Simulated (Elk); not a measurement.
## Magnetic state of BaMn2P2 from several starts

A self-consistent run ends on one state, which hangs on the start. Several orders of BaMn2P2 are started in Elk and their energies compared.

Main program and level: Elk 11.2.3 (patched build); PBE; all-electron APW+lo, Dirac cores, scalar-relativistic bands.

**Measured values to reproduce.**

For BaMn2P2, tetragonal ThCr2Si2-type (quoted from earlier work), “Nature of the Magnetic Order in BaMn2As2” (2009, arxiv:0907.4094) quotes earlier work: moment (ordered moment per Mn) 4.2 ± 0.1 μB [literature value cited for comparison; measurement temperature and sample form not stated …].

Report form: the programs' logs are mostly left out.

**1. The starting structure**

The structure is tetragonal, space group I4/mmm (No. 139). The conventional cell has a = 4.037 Å, b = 4.037 Å, c = 13.061 Å, α = 90.00°, β = 90.00°, γ = 90.00°. Nearest to Ba lie 8 P at 3.41 Å. Nearest to Mn lie 4 P at 2.46 Å. P has 4 Mn at 2.46 Å and 4 Ba at 3.41 Å nearest. Farther neighbours are not listed.

**2. Run 1 (ferro ++)**

Parallel moments need no larger cell; this start tests for a ferromagnetic state only.

The last three numbers of an atom's line are a seed field in its sphere. It points against the wanted moment and shrinks by the factor reducebf each loop.

Input file elk.in:

```
tasks
  0

xctype
  20

rgkmax
  7.0

nempty
  8

swidth
  0.001837

reducebf
  0.5

epsengy
  1e-05

maxscl
  100

lmaxi
  3

spinpol
  .true.

sppath
  './'

avec
  -3.81441218256 3.81441218256 12.34085645687
  3.81441218256 -3.81441218256 12.34085645687
  3.81441218256 3.81441218256 -12.34085645687

atoms
  3
  'Ba.in'
  1
  0.0000000000 0.0000000000 0.0000000000   0.000000 0.000000 0.000000
  'Mn.in'
  2
  0.7500000000 0.2500000000 0.5000000000   0.000000 0.000000 -0.175000
  0.2500000000 0.7500000000 0.5000000000   0.000000 0.000000 -0.175000
  'P.in'
  2
  0.3570000000 0.3570000000 0.0000000000   0.000000 0.000000 0.000000
  0.6430000000 0.6430000000 0.0000000000   0.000000 0.000000 0.000000

ngridk
  16 16 16
```

Launch:

```bash
> OMP_NUM_THREADS=16 elk
```

The job ended after 13 min (16 threads of Arm Neoverse V1, shared host; peak memory 2 GiB; 3.1 h of CPU time).

Spin moment in the muffin-tin sphere by atom:

```csv
atom,spin moment in the muffin-tin sphere (μB)
Ba1,-0.01
Mn2,2.22
Mn3,2.22
P4,-0.11
P5,-0.11
```

Read from the output:

```
density of states at the Fermi level : 4.212 states/eV/cell
moment between the spheres           : 0.09487 μB
magnetization                        : 4.304 μB
final state                          : ferromagnetic
```

After 24 cycles the largest moment stands at 2.22 μB.

**3. Run 2 (antiferro +-)**

Another pattern of signs weighs the neighbour shells otherwise.

Edit elk.in of step 2 so:

```diff
@@ -46,3 +46,3 @@
   0.7500000000 0.2500000000 0.5000000000   0.000000 0.000000 -0.175000
-  0.2500000000 0.7500000000 0.5000000000   0.000000 0.000000 -0.175000
+  0.2500000000 0.7500000000 0.5000000000   0.000000 0.000000 0.175000
   'P.in'
```

Launch:

```bash
> OMP_NUM_THREADS=16 elk
```

Run time: 10 min. Hardware: 16 threads; peak memory 2 GiB; 2.4 h of CPU time.

Spin moment in the muffin-tin sphere by atom:

```csv
atom,spin moment in the muffin-tin sphere (μB)
Ba1,0.00
Mn2,3.41
Mn3,-3.41
P4,0.00
P5,0.00
```

Read from the output:

```
density of states at the Fermi level : 0.2176 states/eV/cell
moment between the spheres           : 0 μB
magnetization                        : 0 μB
final state                          : antiferromagnetic
```

It lies 351 meV a seeded atom under the first start, and its largest moment is 3.41 μB against 2.22 μB.

**4. Order 3, typed as no spin polarisation**

A run without seeds gives the energy of the state without moments.

Edit elk.in of step 3 so:

```diff
@@ -15,5 +15,2 @@
 
-reducebf
-  0.5
-
 epsengy
@@ -26,5 +23,2 @@
   3
-
-spinpol
-  .true.
 
@@ -45,4 +39,4 @@
   2
-  0.7500000000 0.2500000000 0.5000000000   0.000000 0.000000 -0.175000
-  0.2500000000 0.7500000000 0.5000000000   0.000000 0.000000 0.175000
+  0.7500000000 0.2500000000 0.5000000000   0.000000 0.000000 0.000000
+  0.2500000000 0.7500000000 0.5000000000   0.000000 0.000000 0.000000
   'P.in'
```

Launch:

```bash
> OMP_NUM_THREADS=16 elk
```

Elapsed: 79 s, on 16 threads; peak memory 0.7 GiB.

This step gave:

```yaml
density_of_states_at_the_fermi_level: 8.788 states/eV/cell
final_state: non-magnetic (no spin polarisation)
```

It lies 363 meV a seeded atom over the first start.

**5. The states side by side**

These are free energies at a smearing of 0.05 eV, so its entropy term is in the differences. They are divided by the number of seeded atoms, so that cells of unlike size compare.

Orders:

```csv
start,final state,typed order kept,energy over the lowest (meV a seeded atom),largest sphere moment (μB),net moment (μB a primitive cell),DOS at the Fermi level (states/eV a primitive cell),mesh matched,CPU time (s)
ferro ++,ferromagnetic,yes,351.2,2.22,4.304,4.212,yes,11124
antiferro +-,antiferromagnetic,yes,0,3.41,0,0.2176,yes,8719
no spin polarisation,non-magnetic,-,713.9,0,0,8.788,yes,1179
```

**6. What came out**

| Item | Value |
| --- | --- |
| lowest state found | antiferromagnetic (typed antiferro +-) |
| largest site moment | 3.41 μB |
| next state | ferromagnetic, 351 meV a seeded atom higher |
| energy gained by spin polarisation | 714 meV a seeded atom |

What this shows: The lowest state found is antiferromagnetic, reached from the start antiferro +-, with moments up to 3.41 μB. The next state costs 351 meV a seeded atom. This is the lowest of 3 finished starts, no proof of the ground state. Computed site moments are spin alone, inside the muffin-tin sphere; measured ones also hold the orbital part and what lies outside the sphere, and fluctuations can lower them.

Computed beside measured:

| quantity | measured | PBE |
| --- | --- | --- |
| moment (Mn) (μB) | 4.2 | 3.41 (-18.8 %) |

Measured values from arxiv:0907.4094 (2009).

**Verdict.** The moment is off by -18.8 %. No cell relaxation is part of this session.

[Logs and program files are shortened in this print: banners, set-up blocks, solver, clock and traceback lines can be left out without a mark of their own.]

[Logs are printed without paths, hosts, clocks, repeated set-up lines and the standing remarks that a program may print on its own settings, such as how far it seeks lower states.]

[Hosts, paths, dates, database ids (printed as entryN), source tags and the programs' standing remarks are cut or masked in the printed files.]

[Where a cell is said to come from a database of computed structures, the database is the Materials Project.]
